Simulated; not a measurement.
# NaP (P2_12_12_1): the host for defect calculations, part 2 of 3

Aim: the runs on the perfect crystal NaP (P2_12_12_1) that a defect calculation needs first.

Plane-wave PAW DFT, PBEsol; relaxation of the host's cell and atoms (the session's first sound run).

So far: Starting point; Host cell relaxation. The relaxed cell has a, b, c = 5.604, 5.990, 10.058 Å (conventional setting).

**3. Dielectric tensors of the host**

The response to a uniform electric field gives the electronic dielectric tensor.

This step: plane-wave PAW DFPT, PBEsol; dielectric tensors, Born charges and zone-centre modes of the host.

The input, eps/input.yaml:

```yaml
crystal:
  lattice:
    - [5.6043310347, 0.0, 0.0]
    - [0.0, 5.9899285345, 0.0]
    - [0.0, 0.0, 10.0575779487]
  atoms:
    - { symbol: Na, position: [0.8443932591, 0.3321813583, 0.7170651477] }
    - { symbol: Na, position: [0.3443932591, 0.1678186417, 0.2829348523] }
    - { symbol: Na, position: [0.1556067409, 0.8321813583, 0.7829348523] }
    - { symbol: Na, position: [0.6556067409, 0.6678186417, 0.2170651477] }
    - { symbol: Na, position: [0.1151323321, 0.6145196689, 0.4183399468] }
    - { symbol: Na, position: [0.6151323321, 0.8854803311, 0.5816600532] }
    - { symbol: Na, position: [0.8848676679, 0.1145196689, 0.0816600532] }
    - { symbol: Na, position: [0.3848676679, 0.3854803311, 0.9183399468] }
    - { symbol: P, position: [0.6130701467, 0.4432841292, 0.4659245695] }
    - { symbol: P, position: [0.1130701467, 0.0567158708, 0.5340754305] }
    - { symbol: P, position: [0.3869298533, 0.9432841292, 0.0340754305] }
    - { symbol: P, position: [0.8869298533, 0.5567158708, 0.9659245695] }
    - { symbol: P, position: [0.3468903596, 0.3217475816, 0.616961885] }
    - { symbol: P, position: [0.8468903596, 0.1782524184, 0.383038115] }
    - { symbol: P, position: [0.6531096404, 0.8217475816, 0.883038115] }
    - { symbol: P, position: [0.1531096404, 0.6782524184, 0.116961885] }
basis:
  ecutwfc: 420
hamiltonian:
  xc: pbesol
kpoints:
  mp_grid: { grid: [5, 4, 3] }
scf:
  occupations: { method: fixed }
  max_iter: 100
phonons:
  method: dfpt
  dielectric: true
  rigid_motions: translations
```

Command:

```sh
dft run input.yaml --threads 8 --pin off --max-ram 14131MiB --backend cpu --events-out ev --progress --plain --runs-dir out
```

Numbers of over 12 decimals in the logs are rounded to 6 here.

The log of the run:

```text
[...]
Crystal: 16 atoms, lattice volume = 337.628 Å³
Basis set: ecut = 420 eV, 6607 PW (Γ), exchange–correlation on 80×96×144 points (8 copies of the dense FFT grid, shifted against one another)
Bands: 72, of which v1, the nominal top of the filled ones, is band 56 counted from 1 (55 counted from 0)
Symmetry: 4 space group operations
k-points: 31 of 60 (irreducible under 1 space group operation, time reversal used)
[...]
SCF iter   1: F=—  HF=-17733.495632 eV  |F-HF|=—  |Δ(HF+E_count)|=         —  Δρ=3.12e-3  dr2=4.56e-2  ethr=1.77e-3  ⟨swp⟩=5.9  Hψ=7866  notcnv=0  defer=425
[...]
SCF iter   9: F=-17733.476316 eV  HF=-17733.476316 eV  |F-HF|=3.64e-12  |Δ(HF+E_count)|=  1.20e-10  Δρ=1.11e-7  dr2=5.92e-11  ethr=1.00e-12  ⟨swp⟩=21.1  Hψ=21078  notcnv=0
SCF 1 converged in 9 iterations: F = -17733.476316 eV  dr2 = 5.92e-11
[...]
NSCF: frozen V_eff on 6 k-points
DFPT response loops at Γ: preconditioner auto → Resta (q_TF=auto, 2.270 Å⁻¹)  ε∞=8.3 (no band partly filled); β = 1.00, the filter's whole step (`scf.mixing.beta` (0.50) is not read by the response loops at its default; [...]
── the response to a field inside a basis, on 10×8×6 k-points: an SCF that follows is theirs, and a resumed run solves both again ──
Bands: 57, of which v1, the nominal top of the filled ones, is band 56 counted from 1 (55 counted from 0)
k-points: 60 of 480 (time reversal used)
[...]
Eigensolver: Dense (60 Hₖ)
SCF iter   1: F=—  HF=-17733.259741 eV  |F-HF|=—  |Δ(HF+E_count)|=         —  Δρ=3.94e-4  dr2=2.96e-4  ethr=1.00e-1
[...]
SCF iter   5: F=-17733.259774 eV  HF=-17733.259774 eV  |F-HF|=5.21e-9  |Δ(HF+E_count)|=   4.14e-8  Δρ=2.39e-6  dr2=1.57e-8  ethr=1.48e-10
SCF 1 converged in 5 iterations: F = -17733.259774 eV  dr2 = 1.57e-8
[...]
WARN: field response: ε∞ stands inside a basis, on 10×8×6 points; [...]
SCF converged after 9 iterations
Free energy (F): -17733.476316 eV
[...]
Internal energy: -17733.476316 eV  (E = F + TS)
E sigma→0 (E₀):  -17733.476316 eV
Fermi energy:    4.964048 eV
[...]
--- Band table (eV; the first three rows and the last of 31) ---
[...]
[... further k-points left out ...]
--- Phonons (Γ-DFPT): 12 representative perturbations + reference, on 31 of 60 k-points (Σ response iterations 47) ---
  k mesh reduced under 1 symmetry operation, with k and −k counted as one. Each operation leaves every solved perturbation unchanged. A smaller set is not considered because the run solves the response to a homogeneous field
  ASR residual: 4.768e-5 → 0.000e0 eV/Å²; symmetrization residual: 3.257e-6 eV/Å²
  ASR residual per site (eV/Å²): 4.47e-5 4.47e-5 4.47e-5 4.47e-5 4.77e-5 4.77e-5 4.77e-5 4.77e-5 4.36e-5 4.36e-5 4.36e-5 4.36e-5 3.86e-5 3.86e-5 3.86e-5 3.86e-5
  Γ frequencies (cm⁻¹): 0.00 0.00 0.00 49.32 55.42 60.93 77.60 93.21 93.23 99.59 111.42 117.65 124.09 131.93 132.07 136.19 136.64 146.83 149.61 157.92 161.89 162.71 165.69 167.53 171.36 172.11 177.38 180.13 181.02 188.74 198.70 200.62 206.48 225.09 237.70 [...]
  ε∞ (high-frequency dielectric tensor):
       10.882849     0.000000     0.000000
        0.000000     7.250433     0.000000
        0.000000     0.000000     7.204913
  ε⁰ (static dielectric tensor: ions relaxed, cell fixed):
       16.230412     0.000000    -0.000000
        0.000000    16.617950    -0.000000
       -0.000000    -0.000000    12.174153
  ε⁰ − ε∞ (ionic part):
        5.347563     0.000000    -0.000000
        0.000000     9.367517    -0.000000
       -0.000000    -0.000000     4.969240
  softest optical mode at Γ: 49.32 cm⁻¹; the repairs (sum rule, projections) moved no ω² at Γ by more than (1.61 cm⁻¹)²
  Born effective charges Z* (e; rows j = field, columns β = displacement):
    site 0:
         1.21102   -0.03521    0.02589
         0.01736    0.92478    0.18279
        -0.09463    0.12017    1.31384
    site 1:
         1.21102    0.03521   -0.02589
        -0.01736    0.92478    0.18279
         0.09463    0.12017    1.31384
    site 2:
         1.21102    0.03521    0.02589
        -0.01736    0.92478   -0.18279
        -0.09463   -0.12017    1.31384
    site 3:
         1.21102   -0.03521   -0.02589
         0.01736    0.92478   -0.18279
         0.09463   -0.12017    1.31384
    site 4:
         1.12906   -0.00052    0.03780
        -0.03946    1.33887   -0.13734
        -0.04488   -0.13918    0.97624
    site 5:
         1.12906    0.00052   -0.03780
         0.03946    1.33887   -0.13734
         0.04488   -0.13918    0.97624
    site 6:
         1.12906    0.00052    0.03780
         0.03946    1.33887    0.13734
        -0.04488    0.13918    0.97624
    site 7:
         1.12906   -0.00052   -0.03780
        -0.03946    1.33887    0.13734
         0.04488    0.13918    0.97624
    site 8:
        -1.12225   -0.09710   -0.16299
        -0.15633   -1.38374    0.13022
        -0.56625    0.13294   -1.00960
    site 9:
        -1.12225    0.09710    0.16299
         0.15633   -1.38374    0.13022
         0.56625    0.13294   -1.00960
    site 10:
        -1.12225    0.09710   -0.16299
[...]
site 11:
[...]
site 12:
[...]
site 13:
[...]
site 14:
[...]
site 15:
[...]
Z* charge neutrality: 1.844e-2 e pre-enforcement
  solved inside a basis spanned on kpoints, on 10×8×6 k-points, its susceptibility summed on 10×10×6: ε∞ is read to err by 5.0e-2, Z* by 1.6e-2 e (field_mesh: kpoints solves on kpoints); Z* is corrected for what the basis lacks
  optical modes at Γ without the LO–TO term, one row a degenerate level:
      ω (cm⁻¹)  modes    IR ((D/Å)²/amu)
[...]
optical modes at Γ + LO–TO along q̂ = [1.0000, 0.0000, 0.0000]:
      ω (cm⁻¹)  modes    IR ((D/Å)²/amu)
[...]
optical modes at Γ + LO–TO along q̂ = [0.0000, 1.0000, 0.0000]:
      ω (cm⁻¹)  modes    IR ((D/Å)²/amu)
[...]
optical modes at Γ + LO–TO along q̂ = [0.0000, 0.0000, 1.0000]:
      ω (cm⁻¹)  modes    IR ((D/Å)²/amu)
[...]
249.47      1             0.3987
        253.31      1             0.0727
        265.22      1             0.0000
        265.39      1            11.0136
        349.00      1             0.0000
        354.41      1             0.0000
        369.25      1             1.0821
        374.36      1             0.0008
        385.75      1             0.0000
        386.83      1             0.0544
        389.88      1             0.5775
        391.31      1             1.0134
```

Run time: 3.9 min. Hardware: 8 threads of Arm Neoverse V2, shared host; peak memory 4.1 GiB.

Reading the cycles: dr2 is the Hartree energy of the density residual (eV), the measure of convergence; HF is the Harris–Foulkes estimate of the energy, which meets the free energy F at convergence.

Electronic dielectric tensor:

```
10.88  0.00  0.00
 0.00  7.25  0.00
 0.00  0.00  7.20
```

Static dielectric tensor:

```
16.23  0.00  0.00
 0.00 16.62  0.00
 0.00  0.00 12.17
```

The principal values of the electronic dielectric tensor are 7.20, 7.25 and 10.88. The principal values of the static dielectric tensor are 12.17, 16.23 and 16.62.

**4. Defect free supercell on its symmetric sites**

This cell, the one that will hold the defects, is built from the relaxed host. It is run at the k-points of the defect runs; forces that show here come from the change of settings, chiefly the coarser sampling.

This step: plane-wave PAW DFT, PBEsol; single point of the defect-free supercell.

System of this step: NaP. Symmetry: P2_12_12_1, No. 19, orthorhombic system. Conventional cell: a = 5.604 Å, b = 5.990 Å, c = 10.058 Å, α = 90.00°, β = 90.00°, γ = 90.00°. Nearest to Na lie 5 P at 2.85 to 2.99 Å. Na has 6 P at 2.89 to 3.06 Å nearest. P has 2 P at 2.22 to 2.25 Å and 6 Na at 2.85 to 3.03 Å nearest. Nearest to P lie 2 P at 2.22 to 2.25 Å and 5 Na at 2.96 to 3.06 Å. Farther neighbours are not listed.

The input, pristine.point/input.yaml:

```yaml
crystal:
  lattice:
    - [5.6043310347, 5.9899285345, 0.0]
    - [-5.6043310347, 5.9899285345, 0.0]
    - [0.0, 0.0, 10.0575779487]
  atoms:
    - { symbol: Na, position: [0.0882873087, 0.2438940496, 0.7170651477] }
    - { symbol: Na, position: [0.5882873087, 0.7438940496, 0.7170651477] }
    - { symbol: Na, position: [0.2561059504, 0.9117126913, 0.2829348523] }
    - { symbol: Na, position: [0.7561059504, 0.4117126913, 0.2829348523] }
    - { symbol: Na, position: [0.4938940496, 0.3382873087, 0.7829348523] }
    - { symbol: Na, position: [0.9938940496, 0.8382873087, 0.7829348523] }
    - { symbol: Na, position: [0.1617126913, 0.5061059504, 0.2170651477] }
    - { symbol: Na, position: [0.6617126913, 0.0061059504, 0.2170651477] }
    - { symbol: Na, position: [0.3648260005, 0.2496936684, 0.4183399468] }
    - { symbol: Na, position: [0.8648260005, 0.7496936684, 0.4183399468] }
    - { symbol: Na, position: [0.2503063316, 0.6351739995, 0.5816600532] }
    - { symbol: Na, position: [0.7503063316, 0.1351739995, 0.5816600532] }
    - { symbol: Na, position: [0.4996936684, 0.6148260005, 0.0816600532] }
    - { symbol: Na, position: [0.9996936684, 0.1148260005, 0.0816600532] }
    - { symbol: Na, position: [0.3851739995, 0.0003063316, 0.9183399468] }
    - { symbol: Na, position: [0.8851739995, 0.5003063316, 0.9183399468] }
    - { symbol: P, position: [0.028177138, 0.4151069912, 0.4659245695] }
    - { symbol: P, position: [0.528177138, 0.9151069912, 0.4659245695] }
    - { symbol: P, position: [0.0848930088, 0.971822862, 0.5340754305] }
    - { symbol: P, position: [0.5848930088, 0.471822862, 0.5340754305] }
    - { symbol: P, position: [0.1651069912, 0.778177138, 0.0340754305] }
    - { symbol: P, position: [0.6651069912, 0.278177138, 0.0340754305] }
    - { symbol: P, position: [0.221822862, 0.3348930088, 0.9659245695] }
    - { symbol: P, position: [0.721822862, 0.8348930088, 0.9659245695] }
    - { symbol: P, position: [0.3343189706, 0.987428611, 0.616961885] }
    - { symbol: P, position: [0.8343189706, 0.487428611, 0.616961885] }
    - { symbol: P, position: [0.012571389, 0.1656810294, 0.383038115] }
    - { symbol: P, position: [0.512571389, 0.6656810294, 0.383038115] }
    - { symbol: P, position: [0.237428611, 0.5843189706, 0.883038115] }
    - { symbol: P, position: [0.737428611, 0.0843189706, 0.883038115] }
    - { symbol: P, position: [0.4156810294, 0.262571389, 0.116961885] }
    - { symbol: P, position: [0.9156810294, 0.762571389, 0.116961885] }
basis:
  ecutwfc: 420
  xc_grid: 2
hamiltonian:
  xc: pbesol
kpoints:
  mp_grid: { grid: [1, 1, 1] }
scf:
  occupations: { method: fermi_dirac, width: 0.01 }
  max_iter: 80
output:
  forces: true
```

The log of the run:

```text
[...]
Crystal: 32 atoms, lattice volume = 675.257 Å³
Basis set: ecut = 420 eV, 13227 PW (Γ), exchange–correlation on 120×120×144 points (8 copies of the dense FFT grid, shifted against one another)
Bands: 144, of which v1, the nominal top of the filled ones, is band 112 counted from 1 (111 counted from 0)
Symmetry: 8 space group operations
[...]
k-points: 1
[...]
SCF iter   1: F=—  HF=-35465.188586 eV  |F-HF|=—  |Δ(HF+E_count)|=         —  Δρ=4.04e-3  dr2=1.34e-1  ethr=1.77e-3  ⟨swp⟩=7.0  Hψ=635  notcnv=0  defer=10
[...]
SCF iter   7: F=-35465.145619 eV  HF=-35465.145619 eV  |F-HF|=2.15e-8  |Δ(HF+E_count)|=   2.10e-7  Δρ=2.53e-6  dr2=6.20e-8  ethr=3.01e-10  ⟨swp⟩=5.0  Hψ=416  notcnv=0
SCF 1 converged in 7 iterations: F = -35465.145619 eV  dr2 = 6.20e-8
[...]
SCF converged after 7 iterations
Free energy (F): -35465.145619 eV
[...]
Internal energy: -35465.145619 eV  (E = F + TS)
E sigma→0 (E₀):  -35465.145619 eV
Fermi energy:    5.414313 eV
[...]
--- Forces (eV/Å), atoms counted from 1 ---
  atom   1  Na     0.00871485    -0.00776584    -0.00957853
  atom   2  Na     0.00871485    -0.00776584    -0.00957853
  atom   3  Na     0.00871485     0.00776584     0.00957853
  atom   4  Na     0.00871485     0.00776584     0.00957853
  atom   5  Na    -0.00871485    -0.00776584     0.00957853
  atom   6  Na    -0.00871485    -0.00776584     0.00957853
  atom   7  Na    -0.00871485     0.00776584    -0.00957853
  atom   8  Na    -0.00871485     0.00776584    -0.00957853
  atom   9  Na     0.00994843     0.00613694    -0.00163335
  atom  10  Na     0.00994843     0.00613694    -0.00163335
  atom  11  Na     0.00994843    -0.00613694     0.00163335
  atom  12  Na     0.00994843    -0.00613694     0.00163335
  atom  13  Na    -0.00994843     0.00613694     0.00163335
  atom  14  Na    -0.00994843     0.00613694     0.00163335
  atom  15  Na    -0.00994843    -0.00613694    -0.00163335
  atom  16  Na    -0.00994843    -0.00613694    -0.00163335
  atom  17  P      0.09830081    -0.17656297    -0.17246060
  atom  18  P      0.09830081    -0.17656297    -0.17246060
  atom  19  P      0.09830081     0.17656297     0.17246060
  atom  20  P      0.09830081     0.17656297     0.17246060
  atom  21  P     -0.09830081    -0.17656297     0.17246060
  atom  22  P     -0.09830081    -0.17656297     0.17246060
  atom  23  P     -0.09830081     0.17656297    -0.17246060
  atom  24  P     -0.09830081     0.17656297    -0.17246060
  atom  25  P     -0.17113686     0.21382556    -0.01759061
  atom  26  P     -0.17113686     0.21382556    -0.01759061
  atom  27  P     -0.17113686    -0.21382556     0.01759061
  atom  28  P     -0.17113686    -0.21382556     0.01759061
  atom  29  P      0.17113686     0.21382556     0.01759061
  atom  30  P      0.17113686     0.21382556     0.01759061
  atom  31  P      0.17113686    -0.21382556    -0.01759061
  atom  32  P      0.17113686    -0.21382556    -0.01759061
  max |Σ_I F_I| component: 1.67e-16 eV/Å
```

It took 1.4 s on 8 threads; peak memory 0.65 GiB.

Force (size) by element, in eV/Å:

```tsv
element	atoms	mean	spread (r.m.s.)	least	largest
Na	16	0.013	0.002	0.012	0.015
P	16	0.270	0.004	0.266	0.274
```

The atoms with the largest values:

```tsv
atom	x, y, z (Å)	force (eV/Å)
P29	-1.94, 4.92, 8.88	0.171, 0.214, 0.018
P25	-3.66, 7.92, 6.21	-0.171, 0.214, -0.018
P26	1.94, 7.92, 6.21	-0.171, 0.214, -0.018
P30	3.66, 4.92, 8.88	0.171, 0.214, 0.018
P31	0.86, 4.06, 1.18	0.171, -0.214, -0.018
P32	0.86, 10.05, 1.18	0.171, -0.214, -0.018
P28	-0.86, 7.06, 3.85	-0.171, -0.214, 0.018
P27	-0.86, 1.07, 3.85	-0.171, -0.214, 0.018
```

Forces of up to 0.27 eV/Å remain, so this geometry is not at rest at this level.

[end of part 2 of 3]

[Logs are printed without paths, hosts, clocks, repeated set-up lines and the standing remarks that a program may print on its own settings, such as how far it seeks lower states.]

[Hosts, paths, dates, database ids (printed as entryN), source tags and the programs' standing remarks are cut or masked in the printed files.]

[Runs of the host that timed out are not shown.]

[For some hosts the program warned that the k-mesh of the response run may be too coarse for force constants and the static dielectric constant; such warnings are not always shown.]
